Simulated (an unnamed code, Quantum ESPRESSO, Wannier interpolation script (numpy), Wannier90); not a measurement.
# Berry curvature and Hall response of CrTe, part 3 of 3

Wanted: a Wannier model of CrTe with spin–orbit coupling, checked against the run, and its Hall response.

Quantum ESPRESSO and Wannier90; PBE, plane waves, spinors with spin–orbit coupling; Wannier interpolation.

So far. Step 2 (Self-consistent run): The run ends ferromagnetic, in the typed pattern.

## (9) Interpolation on dense meshes

Level of this step: Wannier interpolation of PBE plane-wave DFT on spinors with spin-orbit coupling, PseudoDojo norm-conserving fully relativistic potentials; rigid bands, intrinsic parts; majority spin along the axis (Wannier interpolation script (numpy)).

The Berry curvature peaks sharply where spin–orbit coupling splits states near the Fermi energy, so the sum is repeated on finer meshes, and a temperature smooths the occupation step.

A script takes Wannier90's subspace and gauge as they are, with no iterations of its own, and reads the exact spin matrices. Pairs of states closer than 0.02 eV are damped in the spin and orbital sums (the key broadening serves the optics alone). Meshes are rounded to multiples of the Wannier mesh, and the results are averaged over the point group, which imposes its zeros and equalities. Vectors are given as (σ_yz, σ_zx, σ_xy). The axis is that of the majority spin, which the programs print as a positive magnetization (up less down electrons); the magnetic moment of electrons points against their spin, so papers that count along it give the other sign.

The input, berry.in:

```
seed = w
model = wannier90
reduce_mesh = true
fermi_energy = 13.69282
temperature = 300
threads = 16
electrons = 24
moments = -0.000 0.000 3.499  0.000 -0.000 3.499  -0.000 0.000 -0.081  -0.000 -0.000 -0.081
meshes = 24 24 18  56 56 42  84 84 63
outer_window = -0.24 23.73
frozen_window = -0.24 16.69
broadening = 0.05
plane = -0.5 -0.0 -0.5  1 0 0  0 0 1
plane_points = 61
node_window = 0.2
node_mesh = 10
```

Launch:

```console
$ python berry.py berry.in
```

Log:

```text
Wannier interpolation of Berry-phase quantities

 bands 62, functions 40, k-points 48 (4 4 3), neighbours 8
 states in the outer window: 49 to 60; frozen: 34 to 37
 subspace: Omega_I = 57.8891 A^2 [...]; least singular value of the projections 2.14e-11; [...]; share on the trial orbitals 0.9368
 total spread 99.5016 A^2
   n      centre (A)                     spread (A^2)
   1   -0.0243    0.0032    0.0452     6.2409
   2   -0.2901    0.1092   -0.0552     9.6735
   3   -0.0002    0.0001    0.0000     0.8339
   4    0.0086   -0.0028    0.0011     2.1464
   5   -0.0001   -0.0001   -0.0001     0.8715
   6   -0.0045    0.0006    0.0001     1.3413
[...]
sums are averaged over 24 operations of the point group (12 with time reversal)
 Fermi level of the model for 24 electrons at 300 K: 13.6897 eV (-3 meV from the typed one)
 model ready after 3 s

 anomalous Hall conductivity at the Fermi level (S/cm)
   mesh            T = 0: yz          zx          xy    |  T: yz          zx          xy       seconds   points summed
   24   24   18          0.0         0.0       264.9  |         0.0         0.0       273.8       3.3     10368
   56   56   42          0.0         0.0       257.3  |         0.0         0.0       281.1       3.0      9216
   84   84   63          0.0         0.0      -268.3  |         0.0         0.0       191.2       7.5     25344
 mesh 24 24 18: spin Hall z:xy x:yz y:zx     -78.6      74.3     265.0; orbital     549.2     444.5     883.6; Nernst   0.000   0.000  -3.939
 mesh 56 56 42: spin Hall z:xy x:yz y:zx    -110.1      -0.7     302.6; orbital     550.4     456.7     893.4; Nernst   0.000   0.000  -4.135
 mesh 84 84 63: spin Hall z:xy x:yz y:zx    -102.7       1.0     297.2; orbital     548.9     455.5     890.2; Nernst   0.000   0.000  -3.867
 largest part removed by the averaging on the shifted mesh 24 24 18 (noise of model and mesh): ahc 31, shc 48, ohc 35

 at the Fermi level, T = 300 K: states below 24.000, density of states 2.417 /eV a cell
 anomalous Nernst conductivity yz zx xy (A/(m K)):     0.000     0.000    -3.867
 plasma energies xx yy zz (eV):    3.633    3.633    4.632
 spin moment of the model (muB):    0.000    0.000    7.431
 orbital moment about the atoms (muB):   0.0000   0.0000   0.0035
 spin Hall conductivity ((hbar/e) S/cm); rows current, columns field
   x         0.0        0.0        0.0
             0.0        0.0        1.0
             0.0     -297.2        0.0
   y         0.0        0.0       -1.0
             0.0        0.0        0.0
           297.2        0.0        0.0
   z         0.0     -102.7        0.0
           102.7        0.0        0.0
             0.0        0.0        0.0
 orbital (atom-centred) Hall conductivity ((hbar/e) S/cm); rows current, columns field
   x         0.0        0.0        0.0
             0.0        0.0      455.5
             0.0     -890.2        0.0
   y         0.0        0.0     -455.5
             0.0        0.0        0.0
           890.2        0.0        0.0
   z         0.0      548.9        0.0
          -548.9        0.0        0.0
             0.0        0.0        0.0
[...]
curvature map on 61 x 61 points: largest |Omega| x y z (A^2)      673.5      587.9      389.6

 touching points of neighbouring bands within 0.2 eV: 29 found (9 s; the search isn't exhaustive)
    k (fractional)              lower band  E-EF (eV)  Chern number
   0.3133   0.3297   0.0256       25      -0.001       +1
   0.4125  -0.3932   0.4383       24       0.124       +1
   0.4198  -0.3927  -0.4099       24       0.080       -1
  -0.1798   0.4273  -0.0005       24       0.198 line or unresolved
  -0.4203   0.3958   0.3921       24       0.029       -1
   0.3136   0.1051   0.0048       24      -0.155 line or unresolved
   0.1184   0.2922   0.0003       24      -0.067 line or unresolved
   0.2277   0.0877  -0.1739       24      -0.004 line or unresolved
   0.2868  -0.0443  -0.1687       24      -0.110       +1
  -0.4145   0.4709  -0.3971       24       0.080 line or unresolved
  -0.2602  -0.2704   0.0001       25       0.180 line or unresolved
  -0.0118   0.4067   0.3367       24      -0.124 line or unresolved
  -0.4000  -0.3995  -0.1274       24       0.061       +1
   0.4203  -0.0267  -0.4098       24       0.079 line or unresolved
   0.4867  -0.4969   0.4284       24       0.136       +1
  -0.0102   0.4056  -0.3361       24      -0.127       -1
   0.4190   0.0047   0.4422       24       0.143       -1
  -0.4228   0.0388   0.3883       24       0.049 line or unresolved
   0.2672  -0.0927   0.1806       24       0.112       +1
  -0.4150   0.0105   0.3693       24      -0.048 line or unresolved
   0.0853  -0.4374  -0.3285       24       0.052 line or unresolved
  -0.4180   0.0528  -0.4034       24       0.104 line or unresolved
   0.3727   0.3721   0.0005       24      -0.104 line or unresolved
   0.4490   0.4077  -0.1982       24       0.100       -1
  -0.3956   0.4229   0.4269       24       0.133       +1
  -0.1198   0.2415   0.2518       23      -0.173       +1
   0.0098  -0.3546  -0.4876       24       0.075       -1
   0.3414   0.0077  -0.4907       24       0.083       -1
   0.0091   0.3413  -0.4885       24       0.084       -1

 done after 32 s
```

Elapsed: 32 s, on 16 threads of Arm Neoverse V2, shared host; peak memory 0.41 GiB; 4.2 min of CPU time.

The model follows the run's bands within 1.5 eV of the Fermi energy to 46 meV r.m.s. and 269 meV at worst, inside the 50 and 400 meV that were set as limits.

On the meshes from coarse to fine the Hall conductivity along the spin axis at 300 K reads 274, 281 and 191 S/cm. The last step changes it by about 47 %, so the sum is not converged.

On the meshes from coarse to fine the spin Hall component z:xy at 300 K reads -79, -110 and -103 (hbar/e) S/cm. The last step changes it by about 7 %.

T = 300 K, mesh [84, 84, 63]. Table of anomalous Hall conductivity, xy by shift of the Fermi energy, zero at the neutral filling:

shift of the Fermi energy (eV), anomalous Hall conductivity, xy (S/cm) and a bar from the least value:
```
    -1.50         63 #######################
    -1.40       -542 #############
    -1.30       -490 ##############
    -1.20       -158 ###################
    -1.10       -129 ####################
    -1.00       -265 ##################
    -0.90       -455 ###############
    -0.80       -482 ##############
    -0.65       -334 #################
    -0.55       -415 ###############
    -0.45       -466 ###############
    -0.35       -280 ##################
    -0.25       -287 #################
    -0.15       -265 ##################
    -0.05        -40 #####################
     0.00        191 #########################
     0.05        494 ##############################
     0.15        482 ##############################
     0.25       -450 ###############
     0.35      -1052 #####
     0.45       -711 ###########
     0.55       -625 ############
     0.65       -654 ############
     0.80       -795 #########
     0.90      -1170 ###
     1.00      -1368 
     1.10      -1216 ##
     1.20       -570 #############
     1.30       -370 ################
     1.40       -381 ################
     1.50       -220 ###################
```

T = 300 K, mesh [84, 84, 63]. Table of spin Hall conductivity, z:xy by shift of the Fermi energy, zero at the neutral filling:

```tsv
shift of the Fermi energy (eV)	spin Hall conductivity, z:xy ((hbar/e) S/cm)
-1.50	277
-1.40	540
-1.30	452
-1.20	220
-1.10	158
-1.00	214
-0.90	315
-0.80	331
-0.65	245
-0.55	246
-0.45	277
-0.35	210
-0.25	218
-0.15	170
-0.05	31
0.00	-103
0.05	-258
0.15	-216
0.25	139
0.35	264
0.45	262
0.55	262
0.65	267
0.80	206
0.90	112
1.00	132
1.10	188
1.20	169
1.30	126
1.40	85.5
1.50	110
```

Sign(Ω) log10(1 + |Ω|/Å²), Ω along z of the filled states over k along [1.0, 0.0, 0.0] and k along [0.0, 0.0, 1.0].

Values, 12 rows by 16 columns, each cell a mean:
```
 0.10  0.70  0.35  0.20  0.82  0.81  0.45  0.54  0.54  0.44  0.77  0.70 -0.28  0.06  0.03 -0.02
 0.05 -0.10  0.06 -0.67  0.17  1.26  0.78  0.56  0.56  0.67  1.23  0.08 -0.67  0.21 -0.06 -0.29
 0.10  0.10  0.14  0.01 -0.10  0.82  1.26  0.78  0.81  1.27  0.71 -0.19  0.00  0.12  0.09 -0.06
 0.15  0.09  0.08  0.15  0.07  0.24  0.49  0.50  0.67  0.48  0.05  0.12  0.19  0.12  0.12  0.15
 0.27  0.18  0.09  0.09 -0.14 -0.61  0.14  0.05  0.10  0.29 -0.24  0.08  0.21  0.15  0.15  0.26
 0.33  0.25  0.13  0.01 -0.19  0.09  0.14 -0.76 -0.63  0.24  0.26  0.02  0.18  0.16  0.16  0.30
 0.34  0.26  0.15  0.03 -0.18  0.09  0.11 -0.77 -0.62  0.27  0.28  0.04  0.20  0.17  0.16  0.30
 0.30  0.22  0.12  0.13 -0.05 -0.35  0.07  0.01  0.15  0.35 -0.19  0.17  0.26  0.19  0.16  0.27
 0.21  0.14  0.11  0.18  0.21  0.22  0.47  0.46  0.65  0.49  0.25  0.19  0.26  0.19  0.16  0.20
 0.18  0.12  0.16  0.03 -0.09  0.83  1.26  0.76  0.79  1.27  0.71 -0.19  0.03  0.17  0.14  0.02
 0.01 -0.17  0.01 -0.67  0.15  1.24  0.78  0.56  0.56  0.67  1.22  0.06 -0.68  0.12 -0.22 -0.28
 0.07  0.68  0.37  0.22  0.82  0.80  0.45  0.54  0.55  0.44  0.75  0.70 -0.27 -0.01  0.08 -0.02
```
Columns: k along [1.0, 0.0, 0.0] from -0.5 to 0.5; rows upwards: k along [0.0, 0.0, 1.0] from -0.5 to 0.5.

Touching points found near the Fermi energy:

```tsv
k1	k2	k3	lower band of the model	E - EF (eV)	Chern number (0: line or unresolved)
0.3133	0.3297	0.0256	25	-0.001	1
0.4125	-0.3932	0.4383	24	0.124	1
0.4198	-0.3927	-0.4099	24	0.08	-1
-0.1798	0.4273	-5.00e-4	24	0.198	0
-0.4203	0.3958	0.3921	24	0.029	-1
0.3136	0.1051	0.0048	24	-0.155	0
0.1184	0.2922	3.00e-4	24	-0.067	0
0.2277	0.0877	-0.1739	24	-0.004	0
0.2868	-0.0443	-0.1687	24	-0.11	1
-0.4145	0.4709	-0.3971	24	0.08	0
-0.2602	-0.2704	1.00e-4	25	0.18	0
-0.0118	0.4067	0.3367	24	-0.124	0
-0.4	-0.3995	-0.1274	24	0.061	1
0.4203	-0.0267	-0.4098	24	0.079	0
0.4867	-0.4969	0.4284	24	0.136	1
-0.0102	0.4056	-0.3361	24	-0.127	-1
0.419	0.0047	0.4422	24	0.143	-1
-0.4228	0.0388	0.3883	24	0.049	0
0.2672	-0.0927	0.1806	24	0.112	1
-0.415	0.0105	0.3693	24	-0.048	0
0.0853	-0.4374	-0.3285	24	0.052	0
-0.418	0.0528	-0.4034	24	0.104	0
0.3727	0.3721	5.00e-4	24	-0.104	0
0.449	0.4077	-0.1982	24	0.1	-1
-0.3956	0.4229	0.4269	24	0.133	1
-0.1198	0.2415	0.2518	23	-0.173	1
0.0098	-0.3546	-0.4876	24	0.075	-1
0.3414	0.0077	-0.4907	24	0.083	-1
0.0091	0.3413	-0.4885	24	0.084	-1
```

## (10) Spin Hall conductivity by postw90

postw90 gives one component by its own formula, as a check of size and sign.

The input, w.win:

```
(the same file with)
berry = true
berry_task = shc
shc_method = qiao
berry_kmesh = 40 40 30
shc_alpha = 3
shc_beta = 1
shc_gamma = 2
kubo_adpt_smr = false
kubo_smr_fixed_en_width = 0.05
fermi_energy_min = 12.6928
fermi_energy_max = 14.6928
fermi_energy_step = 0.1
```

Launch:

```console
$ OMP_NUM_THREADS=1 mpirun -n 16 postw90.x w > shc.out
```

Log:

```text
[excerpt: banners, tables of k-points and intermediate centres left out]
                                    SYSTEM
                                    ------
                              Lattice Vectors (Ang)
                    a_1     3.981000   0.000000   0.000000
                    a_2    -1.990500   3.447647   0.000000
                    a_3     0.000000   0.000000   6.211000
                   Unit Cell Volume:      85.24649  (Ang^3)
                        Reciprocal-Space Vectors (Ang^-1)
                    b_1     1.578293   0.911228  -0.000000
                    b_2     0.000000   1.822456   0.000000
                    b_3     0.000000  -0.000000   1.011622
 *----------------------------------------------------------------------------*
 |   Site       Fractional Coordinate          Cartesian Coordinate (Ang)     |
 +----------------------------------------------------------------------------+
 | cr   1   0.00000   0.00000   0.00000   |    0.00000   0.00000   0.00000    |
 | cr   2   0.00000   0.00000   0.50000   |    0.00000   0.00000   3.10550    |
 | te   1   0.33333   0.66667   0.25000   |   -0.00000   2.29843   1.55275    |
 | te   2   0.66667   0.33333   0.75000   |    1.99050   1.14922   4.65825    |
 *----------------------------------------------------------------------------*
 *-------------------------------- POSTW90 -----------------------------------*
 |  Number of Wannier Functions               :                40             |
 |  Number of electrons per state             :                 1             |
 |  Scissor shift applied to conduction bands :             0.000             |
 |  Number of valence bands                   :       not defined             |
 |  Fermi energy     :      21 steps from   12.693 to   14.693 eV             |
[... cut ...]
 +----------------------------------------------------------------------------+
 | Completeness relation is fully satisfied [Eq. (B1), PRB 56, 12847 (1997)]  |
 +----------------------------------------------------------------------------+
 |                  b_k Vectors (Ang^-1) and Weights (Ang^2)                  |
 |                  ----------------------------------------                  |
 |            No.         b_k(x)      b_k(y)      b_k(z)        w_b           |
 |            ---        --------------------------------     --------        |
 +----------------------------------------------------------------------------+
 |                           b_k Directions (Ang^-1)                          |
 |                           -----------------------                          |
 |            No.           x           y           z                         |
 |            ---        --------------------------------                     |
 +----------------------------------------------------------------------------+
 Reading restart information from file w.chk :
 written on   at 22:05:39 ... done
 Reading overlaps from w.mmn in get_AA_R
 Reading spin matrices from w.spn in get_SS_R : Created
 Reading spin matrices from w.spn in get_SHC_R : Created
 Reading overlaps from w.mmn in get_SHC_R
 Properties calculated in module  b e r r y
   * Spin Hall Conductivity
     Qiao's SHC (Phys.Rev.B 98.214402)
     Fermi energy scan
 Calculation started
   k-points       wall      diff
 Interpolation grid: 40 40 30
 Using fixed smearing
       fixed smearing width    0.050 eV
 Output data files related to Spin Hall conductivity:
   * w-shc-fermiscan.dat
 All done: postw90 exiting
```

The component asked for, y:zx, has its spin off the axis of the moments.

T = 0 K, mesh [40, 40, 30]. The spin Hall conductivity, y:zx by shift of the Fermi energy, zero at the Fermi energy typed for the model:

```tsv
shift of the Fermi energy (eV)	spin Hall conductivity, y:zx ((hbar/e) S/cm)
-1.000	-61.4
-0.900	-41.6
-0.800	-12.5
-0.700	-38.1
-0.600	-106
-0.500	-7.6
-0.400	-13.6
-0.300	-57.6
-0.200	7.6
-0.100	123
0.000	151
0.100	-152
0.200	-117
0.300	-312
0.400	-265
0.500	-121
0.600	-137
0.700	-155
0.800	-0.4
0.900	195
1.000	341
```

The scan is centred on the Fermi energy typed for the model. At zero temperature and on this coarse mesh it is a rough check: at zero shift it gives 151, and the dense sum at 300 K gave 297 for this component. The two also damp close pairs of states differently (0.05 and 0.02 eV), which matters where spin–orbit splittings are that small.

## (11) What came out

```yaml
state: ferromagnetic
anomalous_hall_conductivity_at_300_k_yz_zx_xy: 0, 0, 191 S/cm
anomalous_nernst_conductivity_at_300_k: 0, 0, -3.9 A/(m K), in doubt
spin_hall_conductivity_z_xy_spin_current_field_at_300_k: -103 (hbar/e) S/cm
wannier_functions: 40, miss along the path 46 meV r.m.s. near the Fermi energy
```

What this shows: At 300 K the intrinsic Hall conductivity along the spin axis is 191 S/cm (in doubt, see below). The spin Hall conductivity z:xy is -103 (hbar/e) S/cm (in doubt, see below). Within ±1.0 eV this spin Hall component is largest in size, about 353, with the Fermi energy shifted by -0.85 eV, and it changes sign in that range; away from zero shift the mesh wasn't checked. In doubt: the Hall value (not converged in the mesh; a trial orbital is missing at some k-point), the Nernst value (on a common mesh the model from a second program gives -2.1 against -3.87 for one component; a trial orbital is missing at some k-point) and the spin Hall value (on a common mesh the model from a second program gives -36.8 against -103 for one component; a trial orbital is missing at some k-point). A shift of the Fermi energy by ±0.1 eV moves the largest component between -179 and 660 S/cm, so doping, disorder or another functional can change it much. The curve is so steep there that the model's miss of 46 meV alone stands for about 248 S/cm. The curvature is concentrated in small spots (up to 390 Å² on the map), which is why the sums need dense meshes. The search found 16 touching points with a Chern number within 0.2 eV of the Fermi energy; their charges sum to +0. In the results only the spin Hall component with the spin along the moments is given; where spin–orbit splittings are small, it also hangs on the damping of close pairs (0.02 eV here). Only the intrinsic part is computed; wherever there are carriers, scattering adds side-jump and skew parts of either sign. The typed magnetic state was kept; it was not shown to be the lowest, and a real sample may order otherwise.

[Logs and program files are shortened in this print: banners, set-up blocks, solver, clock and traceback lines can be left out without a mark of their own.]

[Logs are printed without paths, hosts, clocks, repeated set-up lines and the standing remarks that a program may print on its own settings, such as how far it seeks lower states.]

[Hosts, paths, dates, database ids (printed as entryN), source tags and the programs' standing remarks are cut or masked in the printed files.]

[Where a cell is said to come from a database of computed structures, the database is the Materials Project.]

[Lattice constants of own cells that a recipe calls measured were typed without a cited source.]

[This study's Quantum ESPRESSO runs used version 7.5.]
